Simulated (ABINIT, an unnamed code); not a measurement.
# TlCl (Pm-3m): G0W0 with ABINIT, start to end

Wanted: ground state, empty states, screening and self-energy for TlCl (Pm-3m).

Calculated with ABINIT 10.8.3; PBE and many-body steps on it, plane waves.

The database entry behind the starting cell differs from later determinations by our own check (0.1 to 0.3 % short, probably kX units), so it need not match the best structure at ambient conditions.

### 1. The structure

It takes space group Pm-3m (No. 221, cubic). Conventional cell: a = 3.834 Å, b = 3.834 Å, c = 3.834 Å, α = 90.00°, β = 90.00°, γ = 90.00°. Nearest to Tl lie 8 Cl at 3.32 Å. Cl has 8 Tl at 3.32 Å nearest. Farther neighbours and most contacts between anions are not listed.

The cell and positions come from the Crystallography Open Database and are kept as given unless a step says otherwise. Spin-orbit coupling is left out unless a step names it.

### 2. Ground state

This step: ABINIT 10.8.3; DFT, PBE, plane waves, norm-conserving pseudopotentials.

The ground-state density comes first.

The input, run.abi:

```
acell 3*1.0 Angstrom
rprim 
  3.834000000000 0.000000000000 0.000000000000
  0.000000000000 3.834000000000 0.000000000000
  0.000000000000 0.000000000000 3.834000000000
ntypat 2
znucl 81 17
natom 2
typat 1 2
xred 
  0.000000000000 0.000000000000 0.000000000000
  0.500000000000 0.500000000000 0.500000000000
pp_dirpath "pseudos"
pseudos "Tl.upf, Cl.upf"
ecut 34
ngkpt 6 6 6
nshiftk 1
shiftk 0 0 0
kptopt 1
chksymbreak 0
nband 19
occopt 1
tolvrs 1e-10
nstep 60
prtwf 0
optforces 0
optstress 0
indata_prefix "in"
outdata_prefix "out"
tmpdata_prefix "tmp"
```

Started as:

```sh
OMP_NUM_THREADS=1 mpirun -n 4 abinit run.abi > log
```

Numbers of over 12 decimals in the logs are rounded to 6 here.

The program printed:

```text
.Version 10.8.3 of ABINIT. v10.8.2 released Aug 2026.

 Symmetries : space group Pm -3 m (#221); Bravais cP (primitive cubic)
================================================================================
 Values of the parameters that define the memory need of the present run
     intxc =       0    ionmov =       0      iscf =       7    lmnmax =       7
     lnmax =       7     mgfft =      40  mpssoang =       4    mqgrid =    3001
     natom =       2  nloc_mem =       1    nspden =       1   nspinor =       1
    nsppol =       1      nsym =      48    n1xccc =    2501    ntypat =       2
    occopt =       1   xclevel =       2
-    mband =          19        mffmem =           1         mkmem =           5
       mpw =        3635          nfft =       64000          nkpt =          20
================================================================================
  Rough estimation (10% accuracy) of disk space for files :
================================================================================

--------------------------------------------------------------------------------
------------- Echo of variables that govern the present computation ------------
--------------------------------------------------------------------------------
 -outvars: echo values of preprocessed input variables --------
            acell      1.8897261259E+00  1.8897261259E+00  1.8897261259E+00 Bohr

      chksymbreak           0
             ecut      3.40000000E+01 Hartree
-          fftalg         312

              ixc     -101130
              kpt      0.00000000E+00  0.00000000E+00  0.00000000E+00
                       1.66666667E-01  0.00000000E+00  0.00000000E+00
                       3.33333333E-01  0.00000000E+00  0.00000000E+00
                       5.00000000E-01  0.00000000E+00  0.00000000E+00
                       1.66666667E-01  1.66666667E-01  0.00000000E+00
                       3.33333333E-01  1.66666667E-01  0.00000000E+00
                       5.00000000E-01  1.66666667E-01  0.00000000E+00
                       3.33333333E-01  3.33333333E-01  0.00000000E+00
                       5.00000000E-01  3.33333333E-01  0.00000000E+00
   [... 9 further rows ...]
                       5.00000000E-01  5.00000000E-01  3.33333333E-01
                       5.00000000E-01  5.00000000E-01  5.00000000E-01
         kptrlatt        6    0    0      0    6    0      0    0    6
          kptrlen      4.34712598E+01
P           mkmem           5
            natom           2
            nband          19
            ngfft          40      40      40
             nkpt          20
            nstep          60
             nsym          48
           ntypat           2
              occ      2.000000  2.000000  2.000000  2.000000  2.000000  2.000000
                       2.000000  2.000000  2.000000  2.000000  2.000000  2.000000
                       2.000000  2.000000  0.000000  0.000000  0.000000  0.000000
                       0.000000
        optforces           0
        optstress           0
            prtwf           0
            rprim      3.8340000000E+00  0.0000000000E+00  0.0000000000E+00
[...]
spgroup         221

           tolvrs      1.00000000E-10

             xred      0.0000000000E+00  0.0000000000E+00  0.0000000000E+00
[...]
znucl       81.00000   17.00000

================================================================================

 chkinp: Checking input parameters for consistency.

================================================================================
== DATASET  1 ==================================================================
-   mpi_nproc: 4, omp_nthreads: 1 (-1 if OMP is not activated)

--- !DatasetInfo
iteration_state: {dtset: 1, }
dimensions: {natom: 2, nkpt: 20, mband: 19, nsppol: 1, nspinor: 1, nspden: 1, mpw: 3635, }
cutoff_energies: {ecut:  34.0, pawecutdg:  -1.0, }
electrons: {nelect:   2.80000000E+01, charge:   0.00000000E+00, occopt:   1.00000000E+00, tsmear:   1.00000000E-02, }

 Real(R)+Recip(G) space primitive vectors, cartesian coordinates (Bohr,Bohr^-1):
 R(1)=  7.2452100  0.0000000  0.0000000  G(1)=  0.1380222  0.0000000  0.0000000
 R(2)=  0.0000000  7.2452100  0.0000000  G(2)=  0.0000000  0.1380222  0.0000000
 R(3)=  0.0000000  0.0000000  7.2452100  G(3)=  0.0000000  0.0000000  0.1380222
 Unit cell volume ucvol=  3.8032330E+02 bohr^3
 Angles (23,13,12)=  9.00000000E+01  9.00000000E+01  9.00000000E+01 degrees

 getcut: wavevector=  0.0000  0.0000  0.0000  ngfft=  40  40  40
         ecut(hartree)=     34.000   => boxcut(ratio)=   2.10332

--- Pseudopotential description ------------------------------------------------
- Tl Generated using ONCVPSP code by D. R. Hamann
- 81.00000  21.00000  220201                  znucl, zion, pspdat
12 -101130 3 -1 2026                          pspcod,pspxc,lmax,lloc,mmax
     nproj     2     2     2     1
  pspatm : epsatm=   25.91746799
         --- l  ekb(1:nproj) -->
[...]
3    7.670230
 pspatm: atomic psp has been read  and splines computed

- Cl Generated using ONCVPSP code by D. R. Hamann
- 17.00000   7.00000  171031                  znucl, zion, pspdat
12 -101130 2 -1 1028                          pspcod,pspxc,lmax,lloc,mmax
     nproj     2     2     2     0
  pspatm : epsatm=    9.12776517
         --- l  ekb(1:nproj) -->
[...]
pspatm: atomic psp has been read  and splines computed

   9.81266528E+02                                ecore*ucvol(ha*bohr**3)
--------------------------------------------------------------------------------

_setup2: Arith. and geom. avg. npw (full set) are    3603.218    3603.190

================================================================================

--- !BeginCycle
iteration_state: {dtset: 1, }
solver: {iscf: 7, nstep: 60, nline: 4, wfoptalg: 0, }
tolerances: {tolvrs: 1.00E-10, }

     iter   Etot(hartree)      deltaE(h)  residm     vres2
 ETOT  1  -207.34824375950    -2.073E+02 1.997E-01 1.693E+02
 ETOT  2  -207.52225097145    -1.740E-01 1.014E-02 2.097E+01
 ETOT  3  -207.52734643875    -5.095E-03 1.095E-03 5.510E-01
 ETOT  4  -207.52740159514    -5.516E-05 4.386E-04 3.911E-02
 ETOT  5  -207.52740444130    -2.846E-06 3.905E-04 1.461E-03
 ETOT  6  -207.52740489636    -4.551E-07 5.673E-04 1.453E-04
 ETOT  7  -207.52740492022    -2.386E-08 5.594E-04 3.857E-07
 ETOT  8  -207.52740492026    -4.619E-11 1.352E-03 1.887E-08
 ETOT  9  -207.52740492027    -7.617E-12 4.966E-04 2.102E-10
 ETOT 10  -207.52740492027     7.105E-13 1.028E-03 6.485E-12

 At SCF step   10       vres2   =  6.48E-12 < tolvrs=  1.00E-10 =>converged.

--- !ResultsGS
iteration_state: {dtset: 1, }
comment   : Summary of ground state results
lattice_vectors:
- [  7.2452100,   0.0000000,   0.0000000, ]
- [  0.0000000,   7.2452100,   0.0000000, ]
- [  0.0000000,   0.0000000,   7.2452100, ]
lattice_lengths: [   7.24521,    7.24521,    7.24521, ]
lattice_angles: [ 90.000,  90.000,  90.000, ] # degrees, (23, 13, 12)
lattice_volume:   3.8032330E+02
convergence: {deltae:  7.105E-13, res2:  6.485E-12, residm:  1.028E-03, diffor:  0.000E+00, }
etotal    :  -2.07527405E+02
entropy   :   0.00000000E+00
fermie    :   1.51674752E-01
cartesian_stress_tensor: null
pressure_GPa: null
xred      :
- [  0.0000E+00,   0.0000E+00,   0.0000E+00, Tl]
- [  5.0000E-01,   5.0000E-01,   5.0000E-01, Cl]
cartesian_forces: null
force_length_stats: {min: null, max: null, mean: null, }

 Integrated electronic density in atomic spheres:
 ------------------------------------------------
 Atom  Sphere_radius  Integrated_density
    1        2.00000         17.30443292
    2        2.00000          5.01227145
================================================================================

 ----iterations are completed or convergence reached----

 Mean square residual over all n,k,spin=   39.897E-07; max=  10.285E-04
 reduced coordinates (array xred) for    2 atoms
       0.000000000000      0.000000000000      0.000000000000
       0.500000000000      0.500000000000      0.500000000000
 rms dE/dt=  0.0000E+00; max dE/dt=  0.0000E+00; dE/dt below (all hartree)
    1       0.000000000000      0.000000000000      0.000000000000
    2       0.000000000000      0.000000000000      0.000000000000

 cartesian coordinates (angstrom) at end:
    1      0.000000     0.000000     0.000000
    2      1.917000     1.917000     1.917000
 length scales=  1.889726125908  1.889726125908  1.889726125908 bohr
              =  1.000000000000  1.000000000000  1.000000000000 angstroms
 prteigrs : about to open file out_EIG
 Fermi (or HOMO) energy (hartree) =   0.15167   Average Vxc (hartree)=  -0.34691
 Eigenvalues (hartree) for nkpt=  20  k points:
 kpt#   1, nband= 19, wtk=  0.00463, kpt=  0.0000  0.0000  0.0000 (reduced coord)
  -4.45095   -2.43378   -2.43378   -2.43378   -0.35479   -0.21379   -0.21379   -0.20482
  -0.20482   -0.20482   -0.01582    0.09556    0.09556    0.09556    0.43826    0.43826
   0.43905    0.43905    0.43905
 prteigrs : prtvol=0 or 1, do not print more k-points.

--- !EnergyTerms
iteration_state     : {dtset: 1, }
comment             : Components of total free energy in Hartree
kinetic             :  5.87672399789319E+01
hartree             :  5.88722385028185E+01
xc                  : -3.88935656787647E+01
Ewald energy        : -1.12215170271148E+02
psp_core            :  2.58008525867890E+00
local_psp           : -1.92749954901235E+02
non_local_psp       :  1.61117221904496E+01
total_energy        : -2.07527404920269E+02
total_energy_eV     : -5.64710837191153E+03
band_energy         : -2.57240271554880E+01

== END DATASET(S) ==============================================================
================================================================================

 -outvars: echo values of variables after computation  --------
           etotal     -2.0752740492E+02
            nband          19
             nkpt          20
          spgroup         221
 [... the other variables as echoed above ...]

 Calculation completed.
```

Run time: 14 s. Hardware: 4 MPI ranks of Arm Neoverse V1, shared host; peak memory 0.3 GiB; 56 s of CPU time.

Numbers from this step:

```
total energy               : -5647.1084 eV
gap                        : 2.082 eV
k of the valence top       : 0.5, 0, 0
k of the conduction bottom : 0.5, 0, 0
least direct gap           : 2.082 eV
```

The gap is direct, at (0.500, 0.000, 0.000).

(Continued in part 2 of 3.)

[Paths, hosts, dates, memory and timing lines, banners, echoed tables and standing remarks are left out of the program output.]

[Logs are printed without paths, hosts, clocks, repeated set-up lines and the standing remarks that a program may print on its own settings, such as how far it seeks lower states.]

[Runs of the session that timed out or met a known fault of the program may be left out.]

[Hosts, paths, dates, database ids (printed as entryN), source tags and the programs' standing remarks are cut or masked in the printed files.]

[G0W0 gaps are taken among the corrected bands and points alone; a level outside them can change the order at an edge.]

[Where the unnamed code stands beside ABINIT at settings called matched, ABINIT's density can come from a denser mesh and the files from another edition; pairs whose starting gaps differed by over 0.03 eV were left out, so agreement reads better than it is.]
